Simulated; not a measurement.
## Magnetic state of Ni in Im-3m, not its usual structure from several starts

Does Ni in Im-3m, not its usual structure prefer parallel or opposed moments?

Calculated with an electronic-structure code; PBEsol; plane-wave spin-polarised DFT, collinear, default PAW files, self-consistent single point.

This is not the structure that Ni takes at ambient pressure and room temperature (fcc); it is a model or a phase of other conditions.

## (1) The structure

The structure is cubic, space group Im-3m (No. 229). Conventional cell: a = 2.767 Å, b = 2.767 Å, c = 2.767 Å, α = 90.00°, β = 90.00°, γ = 90.00°. Ni has 8 Ni at 2.40 Å nearest.

## (2) Order 1, typed as ferro +

The density is converged from the given moments; the state reached depends on that start.

All moments start parallel, the simplest order.

The input, input.yaml:

```yaml
crystal:
  lattice:
    - [-1.38371547, 1.38371547, 1.38371547]
    - [1.38371547, -1.38371547, 1.38371547]
    - [1.38371547, 1.38371547, -1.38371547]
  atoms:
    - { symbol: Ni, position: [0.0, 0.0, 0.0], spin: 1.0 }
magnetization:
  spin_polarized: true
kpoints:
  mp_grid: { grid: [18, 18, 18] }
hamiltonian:
  xc: pbesol
scf:
  occupations: { method: fermi_dirac, width: 0.1 }
  lower_state_search: "off"
checkpoint:
  write: ground.run
  compress: false
  write_wavefunctions: false
  write_every: 100000
```

Launch:

```bash
> dft run input.yaml --threads 4 --pin off --max-ram 8192MiB --backend cpu --events-out ev --progress --plain --runs-dir out
```

Numbers of over 12 decimals in the logs are rounded to 6 here.

Log:

```text
Engine: dft, aarch64-unknown-linux-gnu
Pseudopotentials: kind: paw
Pseudopotential: Ni, paw, valence charge 18, recommended cutoff 420 eV (normal), Ni.paw
Functional definition: PBEsol
  exchange = pbesol_x
  correlation = pbesol_c
Crystal: 1 atoms, lattice volume = 10.597 Å³
Basis set: ecut = 420 eV, 201 PW (Γ)
Bands: 14, of which v1, the nominal top of the filled ones, is band 9 counted from 1 (8 counted from 0)
Symmetry: 48 space group operations
Space group: Im-3m (ITA 229), of the structure as read, at distance tolerance 2.2e-5 Å
Magnetic group: BNS 229.140 (UNI 1642), of the structure as read, at distance tolerance 2.2e-5 Å
k-points: 195 of 5832
Non-local potential: Ni, projectors of the file, l = 0: 3, l = 1: 2, l = 2: 3, l = 3: 1
PAW form: soft (Blöchl's): semilocal exchange-correlation on the pseudo side does not see the compensation charge
PAW frozen core: Ni, regenerated for the run's functional, and the local potential with it (the file was generated under x = pbe(κ = 0.804, μ = 0.219515), c = pbe(β = 0.066725))
PAW one-centre angular grid: Ni, 590 points (default); XC on 64 Gauss nodes
Initial density: superposition of atomic densities (chi_scale 0.1, normalization cell)
Starting moments: Σ|m| = 1 μB on 1 of 1 site
Initial wavefunctions: pseudopotential atomic-orbital guess
Functional: x = pbesol(κ = 0.804, μ = 0.123457), c = pbesol(β = 0.046)
iter 1 solved again at ethr=2.34e-5 eV; its pass at ethr=3.10e-3 eV (dr2=4.20e-3 eV) is discarded
SCF iter   1: F=—  HF=-5804.849010 eV  |F-HF|=—  |Δ(HF+E_count)|=         —  Δρ=3.41e-2 (↑2.73e-2 ↓3.41e-2)  dr2=3.90e-3  dr2_m=8.59e-2  M=0.661 μB ∫|m|=0.692 μB  β_m=0.30  ethr=2.34e-5  ⟨swp⟩=1.1  Hψ=36898  notcnv=0
preconditioner: auto → none  [metal: Δε(μ)=0.004 eV  Ē_g=17.211 eV  σ=0.100 eV  W_gap=0.01  n_scr=0 (ndim 8)  ℏωp=36.1 eV  f_vac=0.000  D(μ)=1.80/eV (n_scr^D=18)]
SCF iter   2: F=—  HF=-5804.866725 eV  |F-HF|=—  |Δ(HF+E_count)|=   1.77e-2  Δρ=2.90e-2 (↑1.99e-2 ↓2.90e-2)  dr2=5.36e-3  dr2_m=5.49e-2  M=0.637 μB ∫|m|=0.676 μB  β_m=0.30  ethr=2.17e-5  ⟨swp⟩=2.1  Hψ=8388  notcnv=0
SCF iter   3: F=—  HF=-5804.877519 eV  |F-HF|=—  |Δ(HF+E_count)|=   1.08e-2  Δρ=2.21e-2 (↑1.64e-2 ↓2.21e-2)  dr2=2.13e-3  dr2_m=3.45e-2  M=0.620 μB ∫|m|=0.664 μB  β_m=0.30  ethr=2.17e-5  ⟨swp⟩=1.7  Hψ=6586  notcnv=0
SCF iter   4: F=—  HF=-5804.886303 eV  |F-HF|=—  |Δ(HF+E_count)|=   8.78e-3  Δρ=1.58e-2 (↑1.46e-2 ↓1.58e-2)  dr2=1.45e-4  dr2_m=2.25e-2  M=0.604 μB ∫|m|=0.654 μB  β_m=0.30  ethr=1.18e-5  ⟨swp⟩=2.1  Hψ=10076  notcnv=0
SCF iter   5: F=—  HF=-5804.889299 eV  |F-HF|=—  |Δ(HF+E_count)|=   3.00e-3  Δρ=1.34e-2 (↑1.14e-2 ↓1.34e-2)  dr2=2.81e-4  dr2_m=1.49e-2  M=0.592 μB ∫|m|=0.644 μB  β_m=0.30  ethr=8.04e-7  ⟨swp⟩=1.6  Hψ=7071  notcnv=0
SCF iter   6: F=—  HF=-5804.891102 eV  |F-HF|=—  |Δ(HF+E_count)|=   1.80e-3  Δρ=1.04e-2 (↑9.84e-3 ↓1.04e-2)  dr2=2.38e-5  dr2_m=9.96e-3  M=0.582 μB ∫|m|=0.637 μB  β_m=0.30  ethr=8.04e-7  ⟨swp⟩=1.8  Hψ=6589  notcnv=0
SCF iter   7: F=—  HF=-5804.892169 eV  |F-HF|=—  |Δ(HF+E_count)|=   1.07e-3  Δρ=8.58e-3 (↑8.22e-3 ↓8.58e-3)  dr2=1.04e-5  dr2_m=6.85e-3  M=0.573 μB ∫|m|=0.629 μB  β_m=0.30  ethr=1.32e-7  ⟨swp⟩=2.4  Hψ=8605  notcnv=0
SCF iter   8: F=—  HF=-5804.892836 eV  |F-HF|=—  |Δ(HF+E_count)|=   6.67e-4  Δρ=7.38e-3 (↑6.74e-3 ↓7.38e-3)  dr2=3.09e-5  dr2_m=4.83e-3  M=0.566 μB ∫|m|=0.623 μB  β_m=0.30  ethr=5.80e-8  ⟨swp⟩=2.5  Hψ=8929  notcnv=0
SCF iter   9: F=—  HF=-5804.893257 eV  |F-HF|=—  |Δ(HF+E_count)|=   4.21e-4  Δρ=6.29e-3 (↑5.65e-3 ↓6.29e-3)  dr2=3.11e-5  dr2_m=3.45e-3  M=0.559 μB ∫|m|=0.617 μB  β_m=0.30  ethr=5.80e-8  ⟨swp⟩=2.7  Hψ=8921  notcnv=0
Mixer restart at iter 9: flushing history
spin-set hold released at iteration 9 (site moments contracting): the magnetisation degrees of freedom join the quasi-Newton model from the next iteration; the mixer history was flushed
SCF iter  10: F=—  HF=-5804.893529 eV  |F-HF|=—  |Δ(HF+E_count)|=   2.72e-4  Δρ=5.09e-3 (↑5.06e-3 ↓5.09e-3)  dr2=4.47e-6  dr2_m=2.49e-3  M=0.554 μB ∫|m|=0.612 μB  β_m=0.42  ethr=5.80e-8  ⟨swp⟩=1.5  Hψ=7124  notcnv=0
SCF iter  11: F=—  HF=-5804.894269 eV  |F-HF|=—  |Δ(HF+E_count)|=   7.40e-4  Δρ=4.54e-3 (↑7.54e-4 ↓4.54e-3)  dr2=1.02e-3  dr2_m=5.94e-4  M=0.535 μB ∫|m|=0.592 μB  β_m=0.43  ethr=2.48e-8  ⟨swp⟩=3.0  Hψ=10707  notcnv=0
SCF iter  12: F=—  HF=-5804.894156 eV  |F-HF|=—  |Δ(HF+E_count)|=   1.13e-4  Δρ=9.34e-4 (↑9.34e-4 ↓5.70e-4)  dr2=8.30e-6  dr2_m=5.46e-5  M=0.520 μB ∫|m|=0.577 μB  β_m=0.72  ethr=2.48e-8  ⟨swp⟩=3.1  Hψ=10878  notcnv=0
SCF iter  13: F=—  HF=-5804.894198 eV  |F-HF|=—  |Δ(HF+E_count)|=   4.21e-5  Δρ=4.46e-4 (↑4.46e-4 ↓2.78e-4)  dr2=2.80e-6  dr2_m=1.22e-5  M=0.516 μB ∫|m|=0.571 μB  β_m=0.86  ethr=2.48e-8  ⟨swp⟩=2.0  Hψ=7506  notcnv=0
SCF iter  14: F=—  HF=-5804.894214 eV  |F-HF|=—  |Δ(HF+E_count)|=   1.60e-5  Δρ=7.76e-5 (↑4.43e-5 ↓7.76e-5)  dr2=3.45e-8  dr2_m=3.56e-7  M=0.513 μB ∫|m|=0.566 μB  β_m=0.93  ethr=5.56e-10  ⟨swp⟩=2.0  Hψ=17063  notcnv=0
SCF iter  15: F=-5804.894214 eV  HF=-5804.894214 eV  |F-HF|=4.70e-9  |Δ(HF+E_count)|=   3.97e-7  Δρ=8.16e-6 (↑5.74e-6 ↓8.16e-6)  dr2=6.80e-9  dr2_m=1.80e-9  M=0.513 μB ∫|m|=0.565 μB  ethr=1.92e-10  ⟨swp⟩=3.0  Hψ=12955  notcnv=0
SCF 1 converged in 15 iterations: F = -5804.894214 eV  dr2 = 6.80e-9
  greatest PAW one-centre occupation: 1.001 electrons in one spin orbital (limit 2), on the Ni atom at site 0 (counted from 0), in its partial waves of l = 1
SCF converged after 15 iterations
Magnetization: 0.5127 μB (9.2564 up, 8.7436 down)
Absolute magnetization: 0.5654 μB (∫|ρ↑−ρ↓|, with the PAW one-centre terms)
Spin contamination: 0.0041 ħ² per cell (⟨S²⟩ above its minimum at these occupations)
Per-site moments (μB) at R_I (Å): [(0.537237, 0.988625)]
Free energy (F): -5804.894214 eV
Harris-Foulkes:  -5804.894214 eV  (|F-HF|=4.70e-9)
Internal energy: -5804.834121 eV  (E = F + TS)
E sigma→0 (E₀):  -5804.864168 eV
Entropy (-TS):   -0.060093 eV (-60.093 meV/atom)
Fermi energy:    18.477300 eV
--- Per-component energies (eV) ---
  E_band       = -275.036803
  E_kinetic    = 283.047354
  E_local      = -3393.575551  (includes V_loc(G=0)·N_el)
  E_nonlocal   = 636.918989
  E_hartree    = 1415.763719
  E_xc         = -84.594433
  E_vxc        = -109.484101  (∫ρ·V_xc dr)
  E_paw        = -1594.983589  (= ΣΔE_a)
  E_vpaw       = -523.477850  (= ΣTr[D̂ρ^β])
  E_aug_tail   = 0.000640  (compensation charges beyond the density's cutoff)
  E_ewald      = -3067.608538
  E_core_change = 0.197289  (= ΣΔE_core)
  E_smearing   = -0.060093  (= −TS)
  E_closure    = 0.000000  (closes the sum)
  Σ components = -5804.894214   (vs F -5804.894214, Δ=0.00e0)
```

The job ended after 1.8 s (4 threads of Arm Neoverse V1, shared host; peak memory 0.28 GiB; 6.2 s of CPU time).

Site moment by atom:

```
atom  site moment (μB)
 Ni1             0.537
```

The run ends ferromagnetic, with moments up to 0.537 μB.

## (3) Order 2, typed as antiferro q=(1/2,1/2,1/2) +−

Wavevectors q are in fractions of the reciprocal vectors of the first cell as typed.

Now an order with opposed moments, at the same cutoff and smearing.

The cell is doubled to 2 atoms to hold this order.

input.yaml, the sections that differ from step 2:

```yaml
crystal:
  lattice:
    - [-2.76743094, 2.76743094, 2.76743094]
    - [0.0, 0.0, 2.76743094]
    - [0.0, 2.76743094, 0.0]
  atoms:
    - { symbol: Ni, position: [0.0, 0.0, 0.0], spin: 1.0 }
    - { symbol: Ni, position: [0.5, 0.0, 0.0], spin: -1.0 }
kpoints:
  mp_grid: { grid: [9, 18, 18] }
# magnetization, hamiltonian, scf, checkpoint: as in step 2
```

Log:

```text
[...]
Crystal: 2 atoms, lattice volume = 21.195 Å³
Basis set: ecut = 420 eV, 437 PW (Γ)
Bands: 23, of which v1, the nominal top of the filled ones, is band 18 counted from 1 (17 counted from 0)
[... 1 set-up line left out ...]
[...]
k-points: 110 of 2916
[...]
Starting moments: Σ|m| = 2 μB on 2 of 2 sites
Starting magnetic order: antiferromagnet; a translation exchanges its spin sublattices: spin-degenerate at every k-point
[...]
SCF iter  17: F=-11609.775672 eV  HF=-11609.775672 eV  |F-HF|=1.38e-10  |Δ(HF+E_count)|=  4.04e-10  Δρ=5.44e-7 (↑5.44e-7 ↓5.44e-7)  dr2=1.28e-10  dr2_m=1.17e-12  M=0.000 μB ∫|m|=0.000 μB  ethr=1.53e-12  ⟨swp⟩=1.2  Hψ=7454  notcnv=0
WARN: the starting moments were not kept: the SCF closed with an absolute magnetisation of 9.1e-7 μB, where they sum to 2 μB in size (2 sites). That is at most 0.1 of that sum. Measured as dr2_m measures the in/out step, that magnetisation stands 9.2e-13 eV from none, at or under the dr2_threshold of 1.0e-7 eV: it is no larger than a step whose dr2_m would equal this threshold. The system may hold no moment; this SCF [...]
SCF 1 converged in 17 iterations: F = -11609.775672 eV  dr2 = 1.28e-10
[...]
SCF converged after 17 iterations
Magnetization: 0.0000 μB (18.0000 up, 18.0000 down)
Absolute magnetization: 0.0000 μB (∫|ρ↑−ρ↓|, with the PAW one-centre terms)
[...]
Per-site moments (μB) at R_I (Å): [(-4.2998909977025874e-7, 0.988625), (4.2998909977025874e-7, 0.988625)]
Free energy (F): -11609.775672 eV
[...]
Internal energy: -11609.642781 eV  (E = F + TS)
E sigma→0 (E₀):  -11609.709226 eV
Entropy (-TS):   -0.132891 eV (-66.445 meV/atom)
Fermi energy:    18.408279 eV
[...]
```

Elapsed: 2.1 s, on 4 threads; peak memory 0.34 GiB.

The site moment vanishes on all atoms.

The run ends non-magnetic by the rule used here (no moment over 0.15 μB; the largest is 0.000), 6.38 meV an atom above the first run in free energy.

## (4) Start 3: antiferro q=(0,0,1/2) +−

The density is converged from the given moments; the state reached depends on that start.

The cell is doubled to 2 atoms to hold this order.

This run holds the same structure in another cell (a 4.793 → 2.397 Å, b 2.767 → 2.397 Å, c 2.767 → 4.793 Å, α 90.0 → 109.5°, β 54.7 → 109.5°, γ 54.7 → 109.5°).

input.yaml, the sections that differ from step 3:

```yaml
crystal:
  lattice:
    - [-1.38371547, 1.38371547, 1.38371547]
    - [1.38371547, -1.38371547, 1.38371547]
    - [2.76743094, 2.76743094, -2.76743094]
  atoms:
    - { symbol: Ni, position: [0.0, 0.0, 0.0], spin: 1.0 }
    - { symbol: Ni, position: [0.0, 0.0, 0.5], spin: -1.0 }
kpoints:
  mp_grid: { grid: [18, 18, 9] }
# magnetization, hamiltonian, scf, checkpoint: as in step 3
```

Log:

```text
[...]
Crystal: 2 atoms, lattice volume = 21.195 Å³
Basis set: ecut = 420 eV, 395 PW (Γ)
Bands: 23, of which v1, the nominal top of the filled ones, is band 18 counted from 1 (17 counted from 0)
Symmetry: 8 space group operations
[...]
k-points: 455 of 2916
[...]
Starting moments: Σ|m| = 2 μB on 2 of 2 sites
[...]
SCF iter  22: F=-11609.775672 eV  HF=-11609.775672 eV  |F-HF|=0.00e0  |Δ(HF+E_count)|=  1.55e-10  Δρ=1.35e-7 (↑1.35e-7 ↓1.35e-7)  dr2=1.45e-12  dr2_m=2.75e-12  M=0.000 μB ∫|m|=0.000 μB  ethr=1.00e-12  ⟨swp⟩=2.0  Hψ=28217  notcnv=0
[...]
SCF 1 converged in 22 iterations: F = -11609.775672 eV  dr2 = 1.45e-12
[...]
SCF converged after 22 iterations
Magnetization: 0.0000 μB (18.0000 up, 18.0000 down)
Absolute magnetization: 0.0000 μB (∫|ρ↑−ρ↓|, with the PAW one-centre terms)
[...]
Per-site moments (μB) at R_I (Å): [(3.606618161745335e-7, 0.988625), (-3.606618161745335e-7, 0.988625)]
Free energy (F): -11609.775672 eV
[...]
Internal energy: -11609.642781 eV  (E = F + TS)
E sigma→0 (E₀):  -11609.709226 eV
Entropy (-TS):   -0.132891 eV (-66.445 meV/atom)
Fermi energy:    18.408286 eV
[...]
```

It took 8 s on 4 threads; peak memory 0.52 GiB.

The site moment vanishes on all atoms.

The run ends non-magnetic by the rule used here (no moment over 0.15 μB; the largest is 0.000), 6.38 meV an atom above the first run in free energy.

## (5) The states side by side

Lowest of the starts tried; no proof of the ground state; «order kept» is no where a typed moment turned over or fell under 0.15 μB. Ranking, by row:

```
                 typed order    final state  order kept  energy over the lowest (meV an atom)  energy (meV a magnetic atom)  largest moment (μB)  net moment (μB a cell)  atoms
                     ferro +  ferromagnetic         yes                                     0                             0                0.537                   0.513      1
    antiferro q=(0,0,1/2) +-   non-magnetic          no                                 6.379                         6.379                    0                       0      2
antiferro q=(1/2,1/2,1/2) +-   non-magnetic          no                                 6.379                         6.379                    0                       0      2
```

## (6) What came out

| Item | Value |
| --- | --- |
| lowest state found | ferromagnetic (typed ferro +) |
| largest site moment in that state | 0.537 μB |
| net moment a cell in that state | 0.51 μB |
| next state | non-magnetic, 6.38 meV a magnetic atom higher |

Of the runs that finished, the ferromagnetic state from the start «ferro +» lies lowest, with moments up to 0.537 μB, 6.4 meV a magnetic atom below the next, a non-magnetic state. That difference is the free energy gained by forming the moments at this smearing; at zero width it is larger. 2 of 3 starts lost or turned typed moments, so their energies belong to the state reached, not the one typed. These are free energies at a smearing of 0.1 eV.

**Limits.** Only free energies at a smearing of 0.1 eV are compared; with states at the Fermi level the differences shift at zero width. Only the starts of this study were tried; further patterns, canted and longer-period orders are not in the ranking. The cell is a computed entry of a database, at its computed volume; whether it is the phase that this substance takes at low temperature was not checked, so the results belong to this structure alone. The program's own search for lower states was off in the run that this rests on.

[Logs and program files are shortened in this print: banners, set-up blocks, solver, clock and traceback lines can be left out without a mark of their own.]

[Logs are printed without paths, hosts, clocks, repeated set-up lines and the standing remarks that a program may print on its own settings, such as how far it seeks lower states.]

[Hosts, paths, dates, database ids (printed as entryN), source tags and the programs' standing remarks are cut or masked in the printed files.]

[Where a cell is said to come from a database of computed structures, the database is the Materials Project.]
